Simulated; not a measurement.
**Sensitivity of the G0W0 gap of Ta2O5 (P2/m)**

A base run on Ta2O5 (P2/m), then changed inputs.

Main program and level: unnamed code; G0W0 on LDA, plane waves, PAW; PAW set soft_1.

In doubt: masses and optical values from hybrid runs of this build are listed as unsure (step 4), which bears on the screening that GW takes from such a start.

**1. The starting structure**

It takes space group P2/m (No. 10, monoclinic). The conventional cell has a = 3.841 Å, b = 3.863 Å, c = 6.778 Å, α = 90.00°, β = 105.57°, γ = 90.00°. Nearest to Ta lie 6 O at 1.90 to 2.21 Å. O has 2 Ta at 1.93 Å nearest. Nearest to O lie 3 Ta at 1.98 to 2.21 Å. Nearest to O lie 2 Ta at 1.90 Å. Farther neighbours and most contacts between anions are not listed.

The cell and positions are those that the Materials Project relaxed with its own functionals (PBE, PBE+U or r2SCAN), kept fixed. Spin-orbit coupling is left out unless a step names it.

**2. The base run: 4×4×2 mesh, 356 empty bands, screening to 138 eV, PAW set soft_1 files**

G0W0 replaces the xc potential by the self-energy, built once from these orbitals. Only a window of levels is corrected, while the sums run over the empty bands that the input names. This step takes PAW set soft_1 files.

input.yaml reads:

```yaml
crystal:
  lattice:
    - [3.8414080139, 0.0, 0.0]
    - [0.0, 3.86271575, 0.0]
    - [-1.8189421445, 0.0, 6.5289594201]
  atoms:
    - { symbol: Ta, position: [0.64953073, 0.0, 0.79131453] }
    - { symbol: Ta, position: [0.35046927, 0.0, 0.20868547] }
    - { symbol: O, position: [0.6621243, 0.5, 0.79832929] }
    - { symbol: O, position: [0.3378757, 0.5, 0.20167071] }
    - { symbol: O, position: [0.18976057, 0.0, 0.87062125] }
    - { symbol: O, position: [0.81023943, 0.0, 0.12937875] }
    - { symbol: O, position: [0.5, 0.0, 0.5] }
kpoints:
  mp_grid: { grid: [4, 4, 2] }
hamiltonian:
  xc: lda
  pseudopotentials: { kind: paw, paw: { folder: soft_1 }, xc_functional: pbe }
scf:
  occupations: { method: fixed }
gw:
  n_empty_bands: 356
  ecut_chi: 138
  qp_bands: [v2, c2]
  qp_kpoints: band_edges
  screening: { model: contour_deformation }
```

Launch:

```sh
dft run input.yaml --threads 3 --pin off --max-ram 92160MiB --backend cuda --events-out ev --progress --plain --runs-dir out --devices 1 --max-vram 13GiB
```

Numbers of over 12 decimals in the logs are rounded to 6 here.

The log of the run:

```text
GPUs: using 1 of 1 available (devices: 1).
Engine: dft, x86_64-unknown-linux-gnu
Pseudopotentials: kind: paw
Pseudopotential: Ta, paw, valence charge 13, recommended cutoff 420 eV (normal), soft_1/Ta.paw
Pseudopotential: O, paw, valence charge 6, recommended cutoff 420 eV (normal), soft_1/O.paw
Functional definition: SPW92
  exchange = slater_x
  correlation = pw_c
device memory: the entry about to start is reckoned to put 1.3 GiB on a device that reports 55.6 GiB free (of which the cap on the GPU budget leaves the run 13.0 GiB)
GPU FFT provider: cuFFT
GPU libraries: cuBLAS 13.8.2, cuFFT 12.4.0, cuSOLVER 12.3.4
Crystal: 7 atoms, lattice volume = 96.878 Å³
Basis set: ecut = 420 eV, 1913 PW (Γ)
Bands: 35, of which v1, the nominal top of the filled ones, is band 28 counted from 1 (27 counted from 0)
Symmetry: 4 space group operations
Space group: P2/m (ITA 10), of the structure as read, at distance tolerance 4.6e-5 Å
k-points: 18 of 32
Non-local potential: Ta, projectors of the file, l = 0: 3, l = 1: 2, l = 2: 2, l = 3: 1
Non-local potential: O, projectors of the file, l = 0: 2, l = 1: 2, l = 2: 1
PAW form: soft (Blöchl's): semilocal exchange-correlation on the pseudo side does not see the compensation charge
PAW frozen core: Ta, regenerated for the run's functional, and the local potential with it (the file was generated under x = pbe(κ = 0.804, μ = 0.219515), c = pbe(β = 0.066725))
PAW frozen core: O, regenerated for the run's functional, and the local potential with it (the file was generated under x = pbe(κ = 0.804, μ = 0.219515), c = pbe(β = 0.066725))
PAW one-centre angular grid: Ta, 590 points (default); XC on 64 Gauss nodes
PAW one-centre angular grid: O, 110 points (default); XC on 64 Gauss nodes
Initial density: superposition of atomic densities (chi_scale 0.1, normalization cell, long waves kept (reshape's long-wave potential 0.02 eV rms))
Initial wavefunctions: pseudopotential atomic-orbital guess
GPU buffer pool allocated for 34992 grid points (all kernels)
GPU transforms: local potential and band sums: pruned to the plane-wave sphere, on 25×25×45
Functional: x = slater, c = lda
SCF iter   1: F=—  HF=-22151.318964 eV  |F-HF|=—  |Δ(HF+E_count)|=         —  Δρ=6.33e-2  dr2=3.45e0  ethr=3.10e-3  ⟨swp⟩=3.7  Hψ=2229  notcnv=0  defer=64
preconditioner: auto → Resta (q_TF=auto, 2.490 Å⁻¹)  ε∞=5.2  [insulator: Δε(μ)=2.581 eV  Ē_g=11.633 eV  n_scr=26 (ndim 8)  ℏωp=23.9 eV  f_vac=0.085  ε∞_Penn≈5.2]
SCF iter   2: F=—  HF=-22150.678916 eV  |F-HF|=—  |Δ(HF+E_count)|=   6.40e-1  Δρ=3.35e-2  dr2=7.40e-1  ethr=3.10e-3  ⟨swp⟩=2.0  Hψ=1117  notcnv=0  defer=59
SCF iter   3: F=—  HF=-22150.522545 eV  |F-HF|=—  |Δ(HF+E_count)|=   1.56e-1  Δρ=1.49e-2  dr2=2.51e-1  ethr=1.32e-3  ⟨swp⟩=2.1  Hψ=902  notcnv=0  defer=83
[...]
E_kinetic    = 1608.360761
  E_local      = -4417.567659  (includes V_loc(G=0)·N_el)
  E_nonlocal   = 264.581273
  E_hartree    = 1662.831609
  E_xc         = -982.040109
  E_vxc        = -911.709349  (∫ρ·V_xc dr)
  E_paw        = -16875.600497  (= ΣΔE_a)
  E_vpaw       = -438.608796  (= ΣTr[D̂ρ^β])
  E_aug_tail   = 0.004222  (compensation charges beyond the density's cutoff)
  E_ewald      = -3412.031471
  E_core_change = 1.002601  (= ΣΔE_core)
  E_smearing   = -0.000000  (= −TS)
  E_closure    = -0.000000  (closes the sum)
  Σ components = -22150.459271   (vs F -22150.459271, Δ=0.00e0)
--- Band table (eV; the first three rows and the last of 18) ---
  k-point 0: bands = [... 24 lower, 5.7027, 5.8061, 6.0064, 6.0231, 8.8009, 9.1958, 9.3494, 10.8723, ... 3 higher]
  k-point 1: bands = [... 24 lower, 5.7068, 5.7485, 5.8399, 5.8403, 8.7603, 9.2407, 9.3234, 10.7121, ... 3 higher]
  k-point 2: bands = [... 24 lower, 4.7095, 5.1459, 5.2377, 5.9826, 10.4151, 10.8179, 10.8907, 10.9877, ... 3 higher]
  k-point 17: bands = [... 24 lower, 4.6448, 5.9312, 6.5287, 6.6540, 9.7217, 11.5962, 12.1426, 12.7537, ... 3 higher]
--- G₀W₀: contour deformation, 7 samples at zero and on the imaginary axis and 1 off it, 32 q-points, 356 empty bands' worth ---
  eigenvalues of the whole cell's RPA ε∞ on this k-mesh (on a slab, of 1 + 4πα/V) = 4.7866, 4.9397, 7.4912; static W/v taken at q = 0 is 0.177533
  gw.qp_kpoints: band_edges: 12 of 18 stored k-points solved, in 1 pass; an edge of the gap read off the rows below is read off those points alone
    valence top: of the k-points left out ik 3 came nearest to being solved in a further pass, in band 28 (counted from 1, as in the quasiparticle table): it holds the edge there only if its correction is more favourable than any solved in that band by at least 0.501 eV; those differ by 0.060 eV
    conduction bottom: of the k-points left out ik 15 came nearest to being solved in a further pass, in band 29 (counted from 1, as in the quasiparticle table): it holds the edge there only if its correction is more favourable than any solved in that band by at least 0.922 eV; those differ by 0.127 eV
    ik  band        ε_KS         Σx   Σc(E_QP)       V_xc       Z   E_QP_lin       E_QP  E_QP is
     0    27      6.0064   -27.6995     4.5954   -22.6878  0.7417     5.5870     5.5900  root
     0    28      6.0231   -25.4893     4.3865   -20.7416  0.7233     5.6595     5.6619  root
     0    29      8.8009   -13.1697    -4.5936   -18.8464  0.7927     9.9002     9.8839  root
     0    30      9.1958   -13.3864    -4.7954   -19.3027  0.7883    10.3356    10.3166  root
     1    27      5.8399   -27.6562     4.5231   -22.7075  0.7438     5.4112     5.4143  root
     1    28      5.8403   -24.9707     4.3906   -20.1970  0.7194     5.4543     5.4572  root
     1    29      8.7603   -13.1103    -4.5769   -18.7651  0.7934     9.8542     9.8382  root
     1    30      9.2407   -13.4450    -4.8221   -19.3942  0.7876    10.3872    10.3677  root
[...]
17    27      6.5287   -26.1649     4.6748   -21.1444  0.7261     6.1809     6.1830  root
    17    28      6.6540   -26.3653     4.6793   -21.3515  0.7260     6.3175     6.3195  root
    17    29      9.7217   -13.5156    -5.0466   -19.7630  0.7789    10.9479    10.9225  root
    17    30     11.5962   -15.1255    -5.4940   -21.8967  0.7432    12.9120    12.8734  root
[key lines of the parts left out:]
SCF converged after 11 iterations
Free energy (F): -22150.459271 eV
Fermi energy:    6.653993 eV
```

The job ended after 18 s (1 × NVIDIA H100 80GB HBM3 (shared by 6 runs) with 3 threads of AMD EPYC 7R13 (Zen 3), shared host; peak memory 1.6 GiB; 29 s of CPU time).

This step gave:

- bands summed: 384
- RPA ε∞ on this mesh (eigenvalues): 4.787, 4.940, 7.491
- plane waves in the screening matrix: 365
- q-points in the mesh: 32
- G0W0 gap on the mesh: 3.519 eV
- k of the valence top: -0.5, -0.5, -0.5
- k of the conduction bottom: 0, 0, -0.5
- starting gap on the mesh: 2.106 eV
- Z at the valence top: 0.7260
- Z at the conduction bottom: 0.7934
- least direct G0W0 gap on the computed points: 4.222 eV

The gap on the mesh goes from 2.11 eV to 3.52 eV, a correction of +1.41 eV. Between the two edge states, bare exchange in place of the xc potential would open the gap by 10.67 eV, and correlation takes back 9.26 eV.

**3. Variant: larger pair-density box**

input.yaml: that of step 2 with these lines changed.

```diff
@@ -21,4 +21,4 @@
 gw:
-  n_empty_bands: 356
-  ecut_chi: 138
+  n_empty_bands: 219
+  ecut_chi: 100
   qp_bands: [v2, c2]
@@ -26 +26,2 @@
   screening: { model: contour_deformation }
+  ecutfock_ratio: 2
```

The log of the run:

```text
GPUs: using 1 of 1 available (devices: 1).
[...]
GPU FFT provider: cuFFT
GPU libraries: cuBLAS 13.8.2, cuFFT 12.4.0, cuSOLVER 12.3.4
Crystal: 7 atoms, lattice volume = 96.878 Å³
Basis set: ecut = 420 eV, 1913 PW (Γ)
Bands: 35, of which v1, the nominal top of the filled ones, is band 28 counted from 1 (27 counted from 0)
[... 1 set-up line as in the run before ...]
[...]
k-points: 18 of 32
[...]
GPU buffer pool allocated for 34992 grid points (all kernels)
[...]
SCF iter   1: F=—  HF=-22151.318964 eV  |F-HF|=—  |Δ(HF+E_count)|=         —  Δρ=6.33e-2  dr2=3.45e0  ethr=3.10e-3  ⟨swp⟩=3.7  Hψ=2229  notcnv=0  defer=64
[...]
SCF iter  11: F=-22150.459271 eV  HF=-22150.459271 eV  |F-HF|=1.50e-8  |Δ(HF+E_count)|=   5.15e-9  Δρ=4.96e-6  dr2=2.46e-8  ethr=1.79e-10  ⟨swp⟩=10.0  Hψ=1858  notcnv=0
SCF 1 converged in 11 iterations: F = -22150.459271 eV  dr2 = 2.46e-8
[...]
NSCF: frozen V_eff on 18 k-points
[...]
G₀W₀ screening: q 1/18
[... further progress lines ...]
[...]
SCF converged after 11 iterations
Free energy (F): -22150.459271 eV
[...]
Internal energy: -22150.459271 eV  (E = F + TS)
E sigma→0 (E₀):  -22150.459271 eV
Fermi energy:    6.653993 eV
[...]
--- Band table (eV; the first three rows and the last of 18) ---
  k-point 0: bands = [... 24 lower, 5.7027, 5.8061, 6.0064, 6.0231, 8.8009, 9.1958, 9.3494, 10.8723, ... 3 higher]
  k-point 1: bands = [... 24 lower, 5.7068, 5.7485, 5.8399, 5.8403, 8.7603, 9.2407, 9.3234, 10.7121, ... 3 higher]
  k-point 2: bands = [... 24 lower, 4.7095, 5.1459, 5.2377, 5.9826, 10.4151, 10.8179, 10.8907, 10.9877, ... 3 higher]
  k-point 17: bands = [... 24 lower, 4.6448, 5.9312, 6.5287, 6.6540, 9.7217, 11.5962, 12.1426, 12.7537, ... 3 higher]
[...]
0    27      6.0064   -27.6995     4.7663   -22.6878  0.7443     5.7599     5.7608  root
     0    28      6.0231   -25.4893     4.5308   -20.7416  0.7268     5.8053     5.8062  root
     0    29      8.8009   -13.1697    -4.4791   -18.8464  0.7943    10.0188     9.9983  root
     0    30      9.1958   -13.3864    -4.6783   -19.3027  0.7900    10.4575    10.4338  root
     1    27      5.8399   -27.6562     4.6934   -22.7075  0.7461     5.5834     5.5845  root
     1    28      5.8403   -24.9707     4.5254   -20.1970  0.7228     5.5907     5.5920  root
     1    29      8.7603   -13.1103    -4.4630   -18.7651  0.7949     9.9721     9.9520  root
     1    30      9.2407   -13.4450    -4.7043   -19.3942  0.7893    10.5099    10.4856  root
[...]
17    27      6.5287   -26.1649     4.8220   -21.1444  0.7297     6.3295     6.3302  root
    17    28      6.6540   -26.3653     4.8292   -21.3515  0.7296     6.4688     6.4694  root
    17    29      9.7217   -13.5156    -4.9232   -19.7630  0.7804    11.0777    11.0459  root
    17    30     11.5962   -15.1255    -5.3461   -21.8967  0.7449    13.0681    13.0213  root
```

It took 13 s on 1 × NVIDIA H100 80GB HBM3 (shared by 6 runs) with 3 threads; peak memory 1.3 GiB.

The G0W0 gap on the mesh is 3.483 eV.

Against the base:

```
              setting  base  variant
          empty bands   356      219
screening cutoff (eV)   138      100
       ecutfock ratio     -        2
```

```
                                    quantity  variant   base
                    starting gap on the mesh    2.106  2.106
                        G0W0 gap on the mesh    3.483  3.519
least direct G0W0 gap on the computed points    4.192  4.222
                        Z at the valence top    0.730  0.726
                  Z at the conduction bottom    0.795  0.793
```

**4. Variant: starting point**

This step: G0W0 on Hartree-Fock, plane waves, PAW; PAW set soft_1.

input.yaml: that of step 3 with these lines changed.

```diff
@@ -16,4 +16,4 @@
 hamiltonian:
-  xc: lda
-  pseudopotentials: { kind: paw, paw: { folder: soft_1 }, xc_functional: pbe }
+  xc: hf
+  pseudopotentials: { kind: paw, paw: { folder: soft_1 } }
 scf:
@@ -26,2 +26 @@
   screening: { model: contour_deformation }
-  ecutfock_ratio: 2
```

The log of the run:

```text
GPUs: using 1 of 1 available (devices: 1).
[...]
davidson cushion auto → on  (no smearing: the cushion is to keep the highest requested band from converging to the state above it; pin scf.eigensolver.cushion to override)
[...]
GPU FFT provider: cuFFT
GPU libraries: cuBLAS 13.8.2, cuFFT 12.4.0, cuSOLVER 12.3.4
Crystal: 7 atoms, lattice volume = 96.878 Å³
Basis set: ecut = 420 eV, 1913 PW (Γ)
Bands: 35, of which v1, the nominal top of the filled ones, is band 28 counted from 1 (27 counted from 0)
[... 1 set-up line as in the run before ...]
[...]
k-points: 18 of 32
[...]
GPU buffer pool allocated for 34992 grid points (all kernels)
[...]
SCF iter   1: F=—  HF=-22435.691550 eV  |F-HF|=—  |Δ(HF+E_count)|=         —  Δρ=9.28e-2  dr2=8.29e0  ethr=1.00e-1  ⟨swp⟩=4.0  Hψ=1949  notcnv=0
[...]
SCF iter   6: F=-22434.047297 eV  HF=-22434.047318 eV  |F-HF|=2.01e-5  |Δ(HF+E_count)|=   1.15e-3  Δρ=7.75e-4  dr2=3.12e-4  ethr=3.33e-6  ⟨swp⟩=3.9  Hψ=1891  notcnv=0
SCF 1 stopped early in 6 iterations: F = -22434.047297 eV  dr2 = 3.12e-4
[...]
GPU FFT provider: cuFFT
GPU libraries: cuBLAS 13.8.2, cuFFT 12.4.0, cuSOLVER 12.3.4
[...]
GPU buffer pool allocated for 34992 grid points (all kernels)
[...]
Free energy (F): -22420.730566 eV
Frozen-core exchange: fock
[...]
Internal energy: -22420.730566 eV  (E = F + TS)
E sigma→0 (E₀):  -22420.730566 eV
Fermi energy:    2.096053 eV
[...]
--- Band table (eV; the first three rows and the last of 18) ---
  k-point 0: bands = [... 24 lower, 0.9966, 1.2823, 1.2827, 1.6064, 14.2969, 14.8291, 15.0159]
  k-point 1: bands = [... 24 lower, 0.9492, 1.1147, 1.2410, 1.3885, 14.2382, 14.7108, 14.8981]
  k-point 2: bands = [... 24 lower, 0.0114, 0.5379, 0.7193, 1.3416, 16.1207, 16.6715, 16.7676]
  k-point 17: bands = [... 24 lower, -0.1415, 1.3337, 1.9368, 2.0961, 15.4252, 17.8731, 18.3553]
  guard bands above this table: 4 of the run's 35 bands. The solve was not asked for them (output.publish_guard_bands: true or output.eigenvalues: true publishes all)
[...]
0    27      1.2827   -25.4994     3.0621   -25.4723  0.8765     4.2905     4.3177  root
     0    28      1.6064   -25.9938     3.0396   -25.9656  0.8782     4.5923     4.6177  root
     0    29     14.2969   -11.4936    -3.1786   -11.5208  0.9079    11.1660    11.1454  root
     0    30     14.8291   -11.7961    -3.2446   -11.8199  0.9062    11.6308    11.6083  root
     1    27      1.2410   -25.5459     3.0406   -25.5192  0.8771     4.2285     4.2549  root
     1    28      1.3885   -25.6657     3.0357   -25.6389  0.8774     4.3713     4.3974  root
     1    29     14.2382   -11.4361    -3.1673   -11.4638  0.9082    11.1188    11.0985  root
     1    30     14.7108   -11.7895    -3.0874   -11.8162  0.9068    11.6696    11.6501  root
[...]
17    27      1.9368   -26.4658     3.2009   -26.4520  0.8771     5.0954     5.1239  root
    17    28      2.0961   -26.6288     3.2100   -26.6150  0.8769     5.2636     5.2922  root
    17    29     15.4252   -11.8246    -3.2318   -11.8467  0.9043    12.2390    12.2155  root
    17    30     17.8731   -13.5768    -3.3233   -13.5837  0.8932    14.5861    14.5568  root
```

Run time: 51 s. Hardware: 1 × NVIDIA H100 80GB HBM3 (shared by 6 runs) with 3 threads; peak memory 1.7 GiB; 61 s of CPU time.

The G0W0 gap on the mesh is 5.806 eV.

Against the base:

```
              setting  base       variant
                start   LDA  Hartree-Fock
          empty bands   356           219
screening cutoff (eV)   138           100
```

```
                                    quantity  variant   base
                    starting gap on the mesh   12.142  2.106
                        G0W0 gap on the mesh    5.806  3.519
least direct G0W0 gap on the computed points    6.528  4.222
                        Z at the valence top    0.877  0.726
                  Z at the conduction bottom    0.908  0.793
```

**5. Results**

```
base                    : 3.52 eV, 18 s
larger pair-density box : 3.48 eV, 13 s
starting point          : 5.81 eV, 51 s
```

What this shows: Larger pair-density box: the gap moves by −0.04 eV. The variant differs from the base in empty bands, screening cutoff and ecutfock ratio together, so the change can't be laid to one of them. Starting point: the gap moves by +2.29 eV and the time by a factor of 2.9. The variant differs from the base in start, empty bands and screening cutoff together, so the change can't be laid to one of them. All runs here use a coarse mesh and modest cutoffs; they test settings and are not final values. The 4×4×2 mesh is coarse for this cell (its supercell is 14 Å along the shortest edge). The RPA ε∞ on it, from the LDA start, is 4.79, 4.94 and 7.49; such meshes misread the long-range screening, most where the gap is narrow. The many-body steps are scalar-relativistic: spin-orbit coupling is not in them.

[Paths, hosts, dates, memory and timing lines, banners, echoed tables and standing remarks are left out of the program output.]

[Logs are printed without paths, hosts, clocks, repeated set-up lines and the standing remarks that a program may print on its own settings, such as how far it seeks lower states.]

[Runs of the session that timed out or met a known fault of the program may be left out.]

[Cells called generated may have been cut or substituted from an entry of the Crystallography Open Database or the Materials Project.]

[Hosts, paths, dates, database ids (printed as entryN), source tags and the programs' standing remarks are cut or masked in the printed files.]
